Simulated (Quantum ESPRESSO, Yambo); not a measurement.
# MgF2 (Sellaite): G0W0 in Yambo against the bands

How does the gap of MgF2 (Sellaite) converge in the bands?

Program: Yambo 5.3.0. Level of theory: PBE and many-body steps on it, plane waves. Results are calculated unless marked as measured.

### Step 1. The starting structure

It takes space group P4_2/mnm (No. 136, tetragonal). Conventional cell: a = 4.625 Å, b = 4.625 Å, c = 3.052 Å, α = 90.00°, β = 90.00°, γ = 90.00°. Nearest to Mg lie 6 F at 1.98 to 2.00 Å. Nearest to F lie 3 Mg at 1.98 to 2.00 Å. Farther neighbours and most contacts between anions are not listed.

Coordinates:

```xyz
6
Lattice="4.6250 0.0000 0.0000 0.0000 4.6250 0.0000 0.0000 0.0000 3.0520" Properties=species:S:1:pos:R:3 pbc="T T T"
Mg    0.0000    0.0000    0.0000
Mg    2.3125    2.3125    1.5260
F     1.4014    1.4014    0.0000
F     0.9111    3.7139    1.5260
F     3.2236    3.2236    0.0000
F     3.7139    0.9111    1.5260
```

The cell and positions come from the Crystallography Open Database and are kept as given unless a step says otherwise.

### Step 2. 39 bands

This step: Yambo 5.3.0; G0W0 on PBE, plane waves, norm-conserving pseudopotentials.

G0W0 replaces the xc potential by the self-energy, built once from these orbitals. Only a window of levels is corrected, while the sums run over the empty bands that the input names.

Input file gw1.in:

```
HF_and_locXC
gw0
dyson
ppa
em1d
rim_cut
RandQpts= 1000000
RandGvec= 1 RL
EXXRLvcs= 76 Ry
VXCRLvcs= 304 Ry
Chimod= "HARTREE"
% BndsRnXp
 1 | 39 |
%
NGsBlkXp= 9 Ry
% LongDrXp
 1 | 1 | 1 |
%
% GbndRnge
 1 | 39 |
%
DysSolver= "n"
ExtendOut
PPAPntXp= 27.21138 eV
% QPkrange
 1 | 1 | 23 | 26 |
%
```

Launch:

```console
OMP_NUM_THREADS=2 mpirun -n 4 yambo -F gw1.in -J gw1 -C gw1 > gw1.log
```

What it wrote:

```text
 Yambo, version 5.3.0

 [02] CORE Variables Setup
 =========================

  [... cell, symmetries and grids as in the set-up ...]

  [02.05] Energies & Occupations
  ==============================

  [X] === General ===
  [X] Electronic Temperature                        :  0.000000  0.000000 [eV K]
  [X] Bosonic    Temperature                        :  0.000000  0.000000 [eV K]
  [X] Finite Temperature mode                       : no
  [X] El. density                                   :  0.73525E+24 [cm-3]
  [X] Fermi Level                                   :  2.412679 [eV]

  [X] === Gaps and Widths ===
  [X] Conduction Band Min                           :  7.151456 [eV]
  [X] Valence Band Max                              :  0.000000 [eV]
  [X] Filled Bands                                  :  24
  [X] Empty Bands                                   :   25  296
  [X] Direct Gap                                    :  7.151456 [eV]
  [X] Direct Gap localized at k                     :  1
  [X] Indirect Gap                                  :  7.151456 [eV]
  [X] Indirect Gap between kpts                     :  1  1
  [X] Last valence band width                       :  0.845482 [eV]
  [X] 1st conduction band width                     :  6.210615 [eV]

 [03] Transferred momenta grid and indexing
 ==========================================

 IBZ Q-points                                      :  21
 BZ  Q-points                                      :   64

 K/Q-points units:
 rlu = crystal or reduced units; cc = cartesian coordinates; iku = interal k-units

 Q [ 1]         [rlu]:  0.000000  0.000000  0.000000
 Q [ 2]         [rlu]:  0.000000  0.000000  0.250000
 Q [ 3]         [rlu]:  0.000000  0.000000 -0.500000
 Q [ 4]         [rlu]:  0.000000  0.250000  0.000000
 Q [ 5]         [rlu]:  0.000000  0.250000  0.250000
 Q [ 6]         [rlu]:  0.000000  0.250000 -0.500000
 Q [ 7]         [rlu]:  0.000000 -0.500000  0.000000
 Q [ 8]         [rlu]:  0.000000 -0.500000  0.250000
 Q [ 9]         [rlu]:  0.000000 -0.500000 -0.500000
 Q [10]         [rlu]:  0.250000  0.250000  0.000000
     [... 9 further rows ...]
 Q [20]         [rlu]: -0.250000  0.250000 -0.250000
 Q [21]         [rlu]: -0.250000  0.250000  0.500000

 [04] Coloumb potential Random Integration (RIM)
 ===============================================

  [04.01] RIM initialization
  ==========================

  * Diagonal components only detected *

  8 x (sBL volume)        :  0.070379 [a.u.]
  sBZ random points       :  1000000
  Points outside the sBZ  :   7992674
  RL volume               :  0.563034 [a.u.]
  Integrated volume       :  0.563551 [a.u.]

  [04.02] RIM integrals
  =====================

  Gamma point sphere radius             :  0.074891 [a.u.]
  Points outside the sphere             :   799783
  [Int_sBZ(q=0) 1/q^2]*(Vol_sBZ)^(-1/3) =:  7.529500
                                 should be <:  7.795600

  Summary of Coulomb integrals for non-metallic bands |Q|[au] RIM/Bare

  Q [1] 0.100000E-4 0.965865 * Q [4] 0.179725 0.947720
  Q [19] 0.254170 0.992136 * Q [10] 0.254170 0.991286
  Q [2] 0.272356 1.183800 * Q [5] 0.326311 1.093617
  Q [7] 0.359451 0.991474 * Q [11] 0.372532 1.055043
  Q [20] 0.372532 1.055038 * Q [13] 0.401878 0.995020
  Q [8] 0.450979 1.022924 * Q [14] 0.485473 1.016991
  Q [16] 0.508340 0.998172 * Q [3] 0.544711 1.045632
  Q [6] 0.573595 1.037236 * Q [17] 0.576704 1.008570
  Q [12] 0.601093 1.030719 * Q [21] 0.601093 1.031385
  Q [9] 0.652622 1.022178 * Q [15] 0.676917 1.019030
  Q [18] 0.745064 1.013318

 [WARNING] [Xp] User bands 1-39 break level degeneracy

 [05] Dipoles
 ============

  [05.01] Setup: observables and procedures
  =========================================

  [WARNING] [x,Vnl] slows the Dipoles computation. To neglect it rename the ns.kb_pp file

 [06] Dynamic Dielectric Matrix (PPA)
 ====================================

 [WR./gw1//ndb.pp]---------------------------------------------------------------
  Brillouin Zone Q/K grids (IBZ/BZ)                :   21   64   21   64
  RL vectors                                       :   6217 [WF]
  Coulomb cutoff potential                         : none
  Electronic Temperature                           :  0.000000 [K]
  Bosonic    Temperature                           :  0.000000 [K]
  PPA    diel. fun.  energies                      : Perdew, Burke & Ernzerhof(X)+Perdew, Burke & Ernzerhof(C)
  wavefunctions                                    : Perdew, Burke & Ernzerhof(X)+Perdew, Burke & Ernzerhof(C)
  Global Gauge                                     : length
  X matrix size                                    :  201
  X band range                                     :    1   39
  X e/h energy range                               : -1.000000 -1.000000 [eV]
  X Time ordering                                  : R
  X Hxc Kernel                                     : HARTREE
  X Drude frequency                                :  0.000000  0.000000
  X poles                                          :  100.0000 [o/o]
  RL vectors in the sum                            :   6217
  [r,Vnl] included                                 : yes
  Field direction                                  :  0.577350E-5  0.577350E-5  0.577350E-5
  BZ energy Double Grid                            : no
  BZ energy DbGd points                            : 0
  BZ Q point size factor                           : -1.000000
  X Optical Averaged directions                    : none

 [07] Local Exchange-Correlation + Non-Local Fock
 ================================================

 [VXC] Plane waves :   39381
 [EXS] Plane waves :   4937

 QP @ state[ 1 ] K range:  1  1
 QP @ state[ 1 ] b range:  23  26

 [xc] Functional : Perdew, Burke & Ernzerhof(X)+Perdew, Burke & Ernzerhof(C)
 [xc] LIBXC used to calculate xc functional
  PP Number of Atomic Species                      :  2
  NLCC RL compoments                               :   39381
  PP Number of Atomic Species                      :  2
  NLCC RL compoments                               :   39381

 [xc] E_xc :  -34.71706 [Ha]
      E_xc :  -69.43411 [Ry]

  Local XC kind (lXC) : Perdew, Burke & Ernzerhof(X)+Perdew, Burke & Ernzerhof(C)
  Non-Local XC kind (nlXC) : Hartree-Fock

  Corrections @ K [1] :  [eV]
 <23|nlXC|23> = -30.85451  0.55936E-17 <23|lXC|23> = -23.17976  0.47204E-16
 <24|nlXC|24> = -31.03066 -0.49481E-17 <24|lXC|24> = -23.22993  0.000000
 <25|nlXC|25> = -6.598236 -0.11400E-17 <25|lXC|25> = -11.04286 -0.37763E-15
 <26|nlXC|26> = -5.042691  0.99285E-19 <26|lXC|26> = -10.20882  0.18882E-15

 [08] Dyson equation: Newton solver
 ==================================

  [08.01] G0W0 (W PPA)
  ====================

  [  GW  ] Bands range     :    1   39
  [GW/PPA] G damping       :  0.100000 [eV]

  QP @ state[ 1 ] K range:  1  1
  QP @ state[ 1 ] b range:  23  26

   Sc/G bands                                       :    1   39
   Sc/G damping                                     :  0.100000 ev
   Sc bands terminator                              : no
   Sx RL components                                 :   4937

   QP @ state[ 1 ] K range                          :  1  1
   QP @ state[ 1 ] b range                          :  23  26
   GF energies kind                                 : Perdew, Burke & Ernzerhof(X)+Perdew, Burke & Ernzerhof(C)
   GF WF`s kind                                     : Perdew, Burke & Ernzerhof(X)+Perdew, Burke & Ernzerhof(C)
   Xs energies kind                                 : Perdew, Burke & Ernzerhof(X)+Perdew, Burke & Ernzerhof(C)
   Xs WF`s kind                                     : Perdew, Burke & Ernzerhof(X)+Perdew, Burke & Ernzerhof(C)

 [11] Game Over & Game summary
```

It took 23 s on 4 MPI ranks of Arm Neoverse V2, shared host; peak memory 2.8 GiB; 2.5 min of CPU time.

This step gave:

```
G0W0 gap on the points computed              : 11.96 eV
starting gap on the mesh                     : 7.151 eV
k of the valence top                         : 0, 0, 0
k of the conduction bottom                   : 0, 0, 0
least direct G0W0 gap on the computed points : 11.96 eV
Z at the valence top                         : 0.8239
Z at the conduction bottom                   : 0.9051
```

The gap on the mesh goes from 7.15 eV to 11.96 eV, a correction of +4.80 eV.

### Step 3. 58 bands

Input file gw2.in:

```
HF_and_locXC
gw0
dyson
ppa
em1d
rim_cut
RandQpts= 1000000
RandGvec= 1 RL
EXXRLvcs= 76 Ry
VXCRLvcs= 304 Ry
Chimod= "HARTREE"
% BndsRnXp
 1 | 58 |
%
NGsBlkXp= 9 Ry
% LongDrXp
 1 | 1 | 1 |
%
% GbndRnge
 1 | 58 |
%
DysSolver= "n"
ExtendOut
PPAPntXp= 27.21138 eV
% QPkrange
 1 | 1 | 23 | 26 |
%
```

Launch:

```console
OMP_NUM_THREADS=2 mpirun -n 4 yambo -F gw2.in -J gw2 -C gw2 > gw2.log
```

What it wrote:

```text
 Yambo, version 5.3.0

 [02] CORE Variables Setup
 =========================

  [... cell, symmetries and grids as in the set-up ...]

  [02.05] Energies & Occupations
  ==============================

  [X] === General ===
  [X] Electronic Temperature                        :  0.000000  0.000000 [eV K]
  [X] Bosonic    Temperature                        :  0.000000  0.000000 [eV K]
  [X] Finite Temperature mode                       : no
  [X] El. density                                   :  0.73525E+24 [cm-3]
  [X] Fermi Level                                   :  2.412679 [eV]

  [X] === Gaps and Widths ===
  [X] Conduction Band Min                           :  7.151456 [eV]
  [X] Valence Band Max                              :  0.000000 [eV]
  [X] Filled Bands                                  :  24
  [X] Empty Bands                                   :   25  296
  [X] Direct Gap                                    :  7.151456 [eV]
  [X] Direct Gap localized at k                     :  1
  [X] Indirect Gap                                  :  7.151456 [eV]
  [X] Indirect Gap between kpts                     :  1  1
  [X] Last valence band width                       :  0.845482 [eV]
  [X] 1st conduction band width                     :  6.210615 [eV]

 [03] Transferred momenta grid and indexing
 ==========================================

 IBZ Q-points                                      :  21
 BZ  Q-points                                      :   64

 K/Q-points units:
 rlu = crystal or reduced units; cc = cartesian coordinates; iku = interal k-units

 Q [ 1]         [rlu]:  0.000000  0.000000  0.000000
 Q [ 2]         [rlu]:  0.000000  0.000000  0.250000
 Q [ 3]         [rlu]:  0.000000  0.000000 -0.500000
[...]
================================================

 [VXC] Plane waves :   39381
 [EXS] Plane waves :   4937

 QP @ state[ 1 ] K range:  1  1
 QP @ state[ 1 ] b range:  23  26

 [xc] Functional : Perdew, Burke & Ernzerhof(X)+Perdew, Burke & Ernzerhof(C)
 [xc] LIBXC used to calculate xc functional
  PP Number of Atomic Species                      :  2
  NLCC RL compoments                               :   39381
  PP Number of Atomic Species                      :  2
  NLCC RL compoments                               :   39381

 [xc] E_xc :  -34.71706 [Ha]
      E_xc :  -69.43411 [Ry]

  Local XC kind (lXC) : Perdew, Burke & Ernzerhof(X)+Perdew, Burke & Ernzerhof(C)
  Non-Local XC kind (nlXC) : Hartree-Fock

  Corrections @ K [1] :  [eV]
 <23|nlXC|23> = -30.85451  0.55936E-17 <23|lXC|23> = -23.17976  0.47204E-16
 <24|nlXC|24> = -31.03066 -0.49481E-17 <24|lXC|24> = -23.22993  0.000000
 <25|nlXC|25> = -6.598236 -0.11400E-17 <25|lXC|25> = -11.04286 -0.37763E-15
 <26|nlXC|26> = -5.042691  0.99285E-19 <26|lXC|26> = -10.20882  0.18882E-15

 [08] Dyson equation: Newton solver
 ==================================

  [08.01] G0W0 (W PPA)
  ====================

  [  GW  ] Bands range     :    1   58
  [GW/PPA] G damping       :  0.100000 [eV]

  QP @ state[ 1 ] K range:  1  1
  QP @ state[ 1 ] b range:  23  26

   Sc/G bands                                       :    1   58
   Sc/G damping                                     :  0.100000 ev
   Sc bands terminator                              : no
   Sx RL components                                 :   4937

   QP @ state[ 1 ] K range                          :  1  1
   QP @ state[ 1 ] b range                          :  23  26
   GF energies kind                                 : Perdew, Burke & Ernzerhof(X)+Perdew, Burke & Ernzerhof(C)
   GF WF`s kind                                     : Perdew, Burke & Ernzerhof(X)+Perdew, Burke & Ernzerhof(C)
   Xs energies kind                                 : Perdew, Burke & Ernzerhof(X)+Perdew, Burke & Ernzerhof(C)
   Xs WF`s kind                                     : Perdew, Burke & Ernzerhof(X)+Perdew, Burke & Ernzerhof(C)

 [11] Game Over & Game summary
```

The job ended after 42 s (4 MPI ranks; peak memory 2.8 GiB; 5 min of CPU time).

Numbers from this step:

| Quantity | Value |
| --- | --- |
| G0W0 gap on the points computed | 11.37 eV |
| starting gap on the mesh | 7.151 eV |
| k of the valence top | 0, 0, 0 |
| k of the conduction bottom | 0, 0, 0 |
| least direct G0W0 gap on the computed points | 11.37 eV |
| Z at the valence top | 0.8306 |
| Z at the conduction bottom | 0.9012 |

Against the run before, the gap moves by −0.587 eV.

### Step 4. 92 bands

Input file gw3.in:

```
HF_and_locXC
gw0
dyson
ppa
em1d
rim_cut
RandQpts= 1000000
RandGvec= 1 RL
EXXRLvcs= 76 Ry
VXCRLvcs= 304 Ry
Chimod= "HARTREE"
% BndsRnXp
 1 | 92 |
%
NGsBlkXp= 9 Ry
% LongDrXp
 1 | 1 | 1 |
%
% GbndRnge
 1 | 92 |
%
DysSolver= "n"
ExtendOut
PPAPntXp= 27.21138 eV
% QPkrange
 1 | 1 | 23 | 26 |
%
```

Launch:

```console
OMP_NUM_THREADS=2 mpirun -n 4 yambo -F gw3.in -J gw3 -C gw3 > gw3.log
```

What it wrote:

```text
 Yambo, version 5.3.0

 [02] CORE Variables Setup
 =========================

  [... cell, symmetries and grids as in the set-up ...]

  [02.05] Energies & Occupations
  ==============================

  [X] === General ===
  [X] Electronic Temperature                        :  0.000000  0.000000 [eV K]
  [X] Bosonic    Temperature                        :  0.000000  0.000000 [eV K]
  [X] Finite Temperature mode                       : no
  [X] El. density                                   :  0.73525E+24 [cm-3]
[...]
Sx RL components                                 :   4937

   QP @ state[ 1 ] K range                          :  1  1
   QP @ state[ 1 ] b range                          :  23  26
   GF energies kind                                 : Perdew, Burke & Ernzerhof(X)+Perdew, Burke & Ernzerhof(C)
   GF WF`s kind                                     : Perdew, Burke & Ernzerhof(X)+Perdew, Burke & Ernzerhof(C)
   Xs energies kind                                 : Perdew, Burke & Ernzerhof(X)+Perdew, Burke & Ernzerhof(C)
   Xs WF`s kind                                     : Perdew, Burke & Ernzerhof(X)+Perdew, Burke & Ernzerhof(C)

 [11] Game Over & Game summary
```

The job ended after 78 s (4 MPI ranks; peak memory 2.8 GiB; 9.5 min of CPU time).

This step gave:

| Quantity | Value |
| --- | --- |
| G0W0 gap on the points computed | 11.16 eV |
| starting gap on the mesh | 7.151 eV |
| k of the valence top | 0, 0, 0 |
| k of the conduction bottom | 0, 0, 0 |
| least direct G0W0 gap on the computed points | 11.16 eV |

Against the run before, the gap moves by −0.204 eV.

(Continued in part 2 of 2.)

[Paths, hosts, dates, memory and timing lines, banners, echoed tables and standing remarks are left out of the program output.]

[Logs are printed without paths, hosts, clocks, repeated set-up lines and the standing remarks that a program may print on its own settings, such as how far it seeks lower states.]

[Runs of the session that timed out or met a known fault of the program may be left out.]

[Hosts, paths, dates, database ids (printed as entryN), source tags and the programs' standing remarks are cut or masked in the printed files.]

[This study's Quantum ESPRESSO runs used version 7.5.]
